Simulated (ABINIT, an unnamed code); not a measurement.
# Lattice dynamics of NbC (Niobocarbide) in two programs

Aim: the phonon dispersion of NbC (Niobocarbide), checked by a second program.

Method: DFT PBE, scalar-relativistic, plane waves, PseudoDojo norm-conserving pseudopotentials, in ABINIT 10.8.3.

**1. The structure**

The structure is cubic, space group Fm-3m (No. 225). Conventional cell: a = 4.469 Å, b = 4.469 Å, c = 4.469 Å, α = 90.00°, β = 90.00°, γ = 90.00°. Nearest to Nb lie 6 C at 2.23 Å. Nearest to C lie 6 Nb at 2.23 Å. Farther neighbours are not listed.

Structure file:

```cif
data_structure
_symmetry_space_group_name_H-M 'P 1'
_symmetry_Int_Tables_number 1
_cell_length_a 3.1601
_cell_length_b 3.1601
_cell_length_c 3.1601
_cell_angle_alpha 60.000
_cell_angle_beta 60.000
_cell_angle_gamma 60.000
_cell_volume 22.32
loop_
_atom_site_label
_atom_site_type_symbol
_atom_site_fract_x
_atom_site_fract_y
_atom_site_fract_z
_atom_site_occupancy
Nb1 Nb 0.00000 0.00000 0.00000 1
C2 C 0.50000 0.50000 0.50000 1
```

**2. A first look**

A first run with smearing and empty bands tells whether the crystal has a gap, which decides between fixed occupations and smearing later on.

Contents of probe.abi:

```
# ground state
tolvrs 1.0d-08
prtden 1
prtwf 1

# basis, mesh and filling
ecut 37.0
ngkpt 8 8 8
nshiftk 1
shiftk 0.0 0.0 0.0
istwfk *1
occopt 7
tsmear 0.005
nband 15
nstep 100
diemac 9.0
prtebands 0
prtgsr 0

# cell and atoms
acell 5.971781949 5.971781949 5.971781949
rprim 
    0.0 0.7071067812 0.7071067812
    0.7071067812 0.0 0.7071067812
    0.7071067812 0.7071067812 0.0
ntypat 2
znucl 41 6
natom 2
typat 1 2
xred 
    0.0 0.0 0.0
    0.5 0.5 0.5
pp_dirpath "./pseudo"
pseudos "Nb.upf, C.upf"
```

Launch:

```sh
$ OMP_NUM_THREADS=1 mpirun -n 4 abinit probe.abi > probe.log
```

Numbers of over 12 decimals in the logs are rounded to 6 here.

probe.abo, the main output file:

```text
[banners, grids, parts of the stress and lines that vanish by symmetry left out]
- input  file    -> probe.abi
- output file    -> probe.abo
- root for input  files -> probei
[...]
Symmetries : space group Fm -3 m (#225); Bravais cF (face-center cubic)
[...]
mpw =        1639          nfft =       46656          nkpt =          29
[...]
== DATASET  1 ==================================================================
[...]
cutoff_energies: {ecut:  37.0, pawecutdg:  -1.0, }
[...]
ETOT  1  -68.004197940203    -6.800E+01 1.015E-01 1.821E+03
 ETOT  2  -67.583485816433     4.207E-01 2.238E-02 4.180E+03
 ETOT  3  -68.347923754607    -7.644E-01 1.213E-02 7.834E+00
 ETOT  4  -68.348899668143    -9.759E-04 6.738E-03 3.688E+00
 ETOT  5  -68.348342736588     5.569E-04 1.845E-03 5.332E+00
[...]
ETOT  9  -68.349431117365    -7.081E-09 1.901E-05 9.241E-08
 ETOT 10  -68.349431117375    -9.649E-12 9.195E-06 8.647E-10
 At SCF step   10       vres2   =  8.65E-10 < tolvrs=  1.00E-08 =>converged.
[...]
sigma(1 1)= -9.63401909E-05  sigma(3 2)=  0.00000000E+00
  sigma(2 2)= -9.63401909E-05  sigma(3 1)=  0.00000000E+00
  sigma(3 3)= -9.63401909E-05  sigma(2 1)=  0.00000000E+00
[...]
convergence: {deltae: -9.649E-12, res2:  8.647E-10, residm:  9.195E-06, diffor: null, }
etotal    :  -6.83494311E+01
[...]
sigma(1 1)= -9.63401909E-05  sigma(3 2)=  0.00000000E+00
  sigma(2 2)= -9.63401909E-05  sigma(3 1)=  0.00000000E+00
  sigma(3 3)= -9.63401909E-05  sigma(2 1)=  0.00000000E+00
[...]
- sigma(1 1)= -2.83442627E+00  sigma(3 2)=  0.00000000E+00
- sigma(2 2)= -2.83442627E+00  sigma(3 1)=  0.00000000E+00
- sigma(3 3)= -2.83442627E+00  sigma(2 1)=  0.00000000E+00
[...]
fcart     -0.0000000000E+00 -0.0000000000E+00 -0.0000000000E+00
           strten     -9.6340190885E-05 -9.6340190885E-05 -9.6340190885E-05
================================================================================

[key lines of the parts left out:]
pressure_GPa:   2.8344E+00
```

It took 6.4 s on 4 MPI ranks of Intel Xeon 6975P-C (Granite Rapids), shared host; 25 s of CPU time.

Read from the output:

- volume per atom: 11.16 Å³
- pressure: 2.834 GPa
- gap on the k-mesh: 0 eV

No gap opens on this mesh, so smearing is kept; the printed pressure holds the stress of the finite basis too.

**3. Relaxation**

The harmonic expansion needs vanishing forces, and a free crystal bears no stress, so cell and atoms are brought to rest. Stress is more sensitive to the basis than forces are: the last 3 Ha under the cutoff are smoothed with ecutsm, and the cutoff is raised above that of the later runs.

Contents of relax.abi:

```
# relaxation
ionmov 2
optcell 2
dilatmx 1.08
ntime 40
tolmxf 1.0d-05
tolvrs 1.0d-14
prtwf 0
prtden 0
chksymtnons 0

# basis, mesh and filling
ecut 46.0
ecutsm 3.0
ngkpt 10 10 10
nshiftk 1
shiftk 0.0 0.0 0.0
istwfk *1
occopt 7
tsmear 0.01
nband 15
nstep 100
diemac 1000000.0
prtebands 0
prtgsr 0

# cell and atoms
acell 5.971781949 5.971781949 5.971781949
rprim 
    0.0 0.7071067812 0.7071067812
    0.7071067812 0.0 0.7071067812
    0.7071067812 0.7071067812 0.0
ntypat 2
znucl 41 6
natom 2
typat 1 2
xred 
    0.0 0.0 0.0
    0.5 0.5 0.5
pp_dirpath "./pseudo"
pseudos "Nb.upf, C.upf"
```

Launch:

```sh
$ OMP_NUM_THREADS=1 mpirun -n 4 abinit relax.abi > relax.log
```

relax.abo, the main output file:

```text
[banners, grids, parts of the stress and lines that vanish by symmetry left out]
- input  file    -> relax.abi
- output file    -> relax.abo
- root for input  files -> relaxi
[...]
Symmetries : space group Fm -3 m (#225); Bravais cF (face-center cubic)
[...]
mpw =        2842          nfft =       64000          nkpt =          47
[...]
== DATASET  1 ==================================================================
[...]
cutoff_energies: {ecut:  46.0, pawecutdg:  -1.0, }
[...]
ETOT  1  -68.005445647530    -6.801E+01 1.232E-01 2.490E+03
 ETOT  2  -67.701433663135     3.040E-01 5.559E-02 4.818E+03
 ETOT  3  -68.349026870013    -6.476E-01 1.333E-02 1.130E+01
 ETOT  4  -68.350004450089    -9.776E-04 5.149E-03 5.108E+00
 ETOT  5  -68.349494962976     5.095E-04 1.598E-03 6.920E+00
[...]
At SCF step   12       vres2   =  9.40E-16 < tolvrs=  1.00E-14 =>converged.
[...]
sigma(1 1)= -1.20173095E-04  sigma(3 2)=  0.00000000E+00
  sigma(2 2)= -1.20173095E-04  sigma(3 1)=  0.00000000E+00
  sigma(3 3)= -1.20173095E-04  sigma(2 1)=  0.00000000E+00
[...]
convergence: {deltae: -3.695E-13, res2:  9.404E-16, residm:  1.211E-05, diffor: null, }
etotal    :  -6.83505335E+01
[...]
ETOT  1  -68.350026663556    -6.835E+01 1.840E-05 5.391E+00
[...]
At SCF step    9       vres2   =  1.32E-16 < tolvrs=  1.00E-14 =>converged.
[...]
sigma(1 1)= -7.30792761E-06  sigma(3 2)=  0.00000000E+00
  sigma(2 2)= -7.30792761E-06  sigma(3 1)=  0.00000000E+00
  sigma(3 3)= -7.30792761E-06  sigma(2 1)=  0.00000000E+00
[...]
convergence: {deltae: -5.969E-13, res2:  1.319E-16, residm:  7.932E-06, diffor: null, }
etotal    :  -6.83506368E+01
[...]
ETOT  1  -68.350634533661    -6.835E+01 9.179E-06 2.346E-02
[...]
At SCF step    8       vres2   =  2.26E-16 < tolvrs=  1.00E-14 =>converged.
[...]
sigma(1 1)= -1.07385973E-07  sigma(3 2)=  0.00000000E+00
  sigma(2 2)= -1.07385973E-07  sigma(3 1)=  0.00000000E+00
  sigma(3 3)= -1.07385973E-07  sigma(2 1)=  0.00000000E+00
[...]
convergence: {deltae:  9.805E-13, res2:  2.261E-16, residm:  1.908E-05, diffor: null, }
etotal    :  -6.83506372E+01
[...]
ETOT  1  -68.350637210121    -6.835E+01 2.237E-05 5.231E-06
[...]
ETOT  6  -68.350637210718     1.194E-12 2.919E-05 3.805E-14
 ETOT  7  -68.350637210717     9.095E-13 9.400E-05 4.294E-17
 At SCF step    7       vres2   =  4.29E-17 < tolvrs=  1.00E-14 =>converged.
[...]
sigma(1 1)= -9.78619338E-11  sigma(3 2)=  0.00000000E+00
  sigma(2 2)= -9.78619581E-11  sigma(3 1)=  0.00000000E+00
  sigma(3 3)= -9.78619581E-11  sigma(2 1)=  0.00000000E+00
[...]
convergence: {deltae:  9.095E-13, res2:  4.294E-17, residm:  9.400E-05, diffor: null, }
etotal    :  -6.83506372E+01
[...]
At Broyd/MD step   4, gradients are converged :
[...]
sigma(1 1)= -9.78619338E-11  sigma(3 2)=  0.00000000E+00
  sigma(2 2)= -9.78619581E-11  sigma(3 1)=  0.00000000E+00
  sigma(3 3)= -9.78619581E-11  sigma(2 1)=  0.00000000E+00
[...]
- sigma(1 1)= -2.87919750E-06  sigma(3 2)=  0.00000000E+00
- sigma(2 2)= -2.87919821E-06  sigma(3 1)=  0.00000000E+00
- sigma(3 3)= -2.87919821E-06  sigma(2 1)=  0.00000000E+00
[...]
fcart     -0.0000000000E+00 -0.0000000000E+00 -0.0000000000E+00
           strten     -9.7861933834E-11 -9.7861958120E-11 -9.7861958120E-11
================================================================================

[key lines of the parts left out:]
pressure_GPa:   2.8792E-06
Total energy (etotal) [Ha]= -6.83506372107169E+01
```

Run time: 40 s. Hardware: 4 MPI ranks.

Step by step:

```csv
step,energy less that of the first step (eV),largest force (eV/Å),volume (Å³)
1,0.0000,0.0000,22.32
2,-0.0028,0.0000,22.56
3,-0.0028,0.0000,22.57
4,-0.0028,0.0000,22.57
```

```csv
"conventional cell, symmetrised",before,after,change
a (Å),4.469,4.486,+0.4 %
b (Å),4.469,4.486,+0.4 %
c (Å),4.469,4.486,+0.4 %
volume (Å³/atom),11.16,11.29,+1.2 %
```

Final coordinates:

```xyz
2
Lattice="0.0000 2.2431 2.2431 2.2431 0.0000 2.2431 2.2431 2.2431 0.0000" Properties=species:S:1:pos:R:3 pbc="T T T"
Nb    0.0000    0.0000    0.0000
C     2.2431    2.2431    2.2431
```

Numbers from this step:

| Item | Value |
| --- | --- |
| volume per atom | 11.29 Å³ |
| pressure | 2.88e-6 GPa |

The volume changes by +1.2 % in this run and stands +1.2 % from the first cell.

**4. Ground state**

First-order wavefunctions inherit every error of the ground state, hence the very tight tolvrs. Smearing stays on, as the first look found no gap above 0.3 eV.

Contents of gs.abi:

```
# ground state
tolvrs 1.0d-16
prtden 1
prtwf 1

# basis, mesh and filling
ecut 37.0
ngkpt 10 10 10
nshiftk 1
shiftk 0.0 0.0 0.0
istwfk *1
occopt 7
tsmear 0.01
nband 15
nstep 100
diemac 1000000.0
prtebands 0
prtgsr 0

# cell and atoms
acell 5.994742555 5.994742555 5.994742555
rprim 
    0.0 0.7071067812 0.7071067812
    0.7071067812 0.0 0.7071067812
    0.7071067812 0.7071067812 0.0
ntypat 2
znucl 41 6
natom 2
typat 1 2
xred 
    0.0 0.0 0.0
    0.5 0.5 0.5
pp_dirpath "./pseudo"
pseudos "Nb.upf, C.upf"
```

Launch:

```sh
$ OMP_NUM_THREADS=1 mpirun -n 4 abinit gs.abi > gs.log
```

gs.abo, the main output file:

```text
[banners, grids, parts of the stress and lines that vanish by symmetry left out]
- input  file    -> gs.abi
- output file    -> gs.abo
- root for input  files -> gsi
[...]
Symmetries : space group Fm -3 m (#225); Bravais cF (face-center cubic)
[...]
mpw =        1660          nfft =       46656          nkpt =          47
[...]
== DATASET  1 ==================================================================
[...]
cutoff_energies: {ecut:  37.0, pawecutdg:  -1.0, }
[...]
ETOT  1  -68.002089831053    -6.800E+01 1.240E-01 1.831E+03
 ETOT  2  -67.679389274179     3.227E-01 8.397E-02 3.610E+03
 ETOT  3  -68.348772594245    -6.694E-01 1.179E-02 8.211E+00
 ETOT  4  -68.349805499656    -1.033E-03 2.748E-02 3.658E+00
 ETOT  5  -68.349257897304     5.476E-04 8.207E-04 5.170E+00
[...]
ETOT 12  -68.350330840383     1.663E-12 4.213E-05 8.739E-16
 ETOT 13  -68.350330840384    -1.435E-12 1.107E-04 1.885E-17
 At SCF step   13       vres2   =  1.88E-17 < tolvrs=  1.00E-16 =>converged.
[...]
sigma(1 1)=  2.53361349E-05  sigma(3 2)=  0.00000000E+00
  sigma(2 2)=  2.53361349E-05  sigma(3 1)=  0.00000000E+00
  sigma(3 3)=  2.53361349E-05  sigma(2 1)=  0.00000000E+00
[...]
convergence: {deltae: -1.435E-12, res2:  1.885E-17, residm:  1.107E-04, diffor: null, }
etotal    :  -6.83503308E+01
[...]
sigma(1 1)=  2.53361349E-05  sigma(3 2)=  0.00000000E+00
  sigma(2 2)=  2.53361349E-05  sigma(3 1)=  0.00000000E+00
  sigma(3 3)=  2.53361349E-05  sigma(2 1)=  0.00000000E+00
[...]
- sigma(1 1)=  7.45414823E-01  sigma(3 2)=  0.00000000E+00
- sigma(2 2)=  7.45414823E-01  sigma(3 1)=  0.00000000E+00
- sigma(3 3)=  7.45414823E-01  sigma(2 1)=  0.00000000E+00
[...]
fcart     -0.0000000000E+00 -0.0000000000E+00 -0.0000000000E+00
           strten      2.5336134879E-05  2.5336134879E-05  2.5336134879E-05
================================================================================

[key lines of the parts left out:]
pressure_GPa:  -7.4541E-01
```

It took 11 s on 4 MPI ranks.

Numbers from this step:

```
pressure : -0.7454 GPa
```

The cell stands at -0.75 GPa: the relaxation ran with a smoothed and higher cutoff, and the difference is a stress of the finite basis.

(Continued in part 2 of 4.)

[Host names and launcher messages were left out of these logs when they were recorded.]

[Logs are printed without paths, hosts, clocks, repeated set-up lines and the standing remarks that a program may print on its own settings, such as how far it seeks lower states.]

[Hosts, paths, dates, database ids (printed as entryN), source tags and the programs' standing remarks are cut or masked in the printed files.]
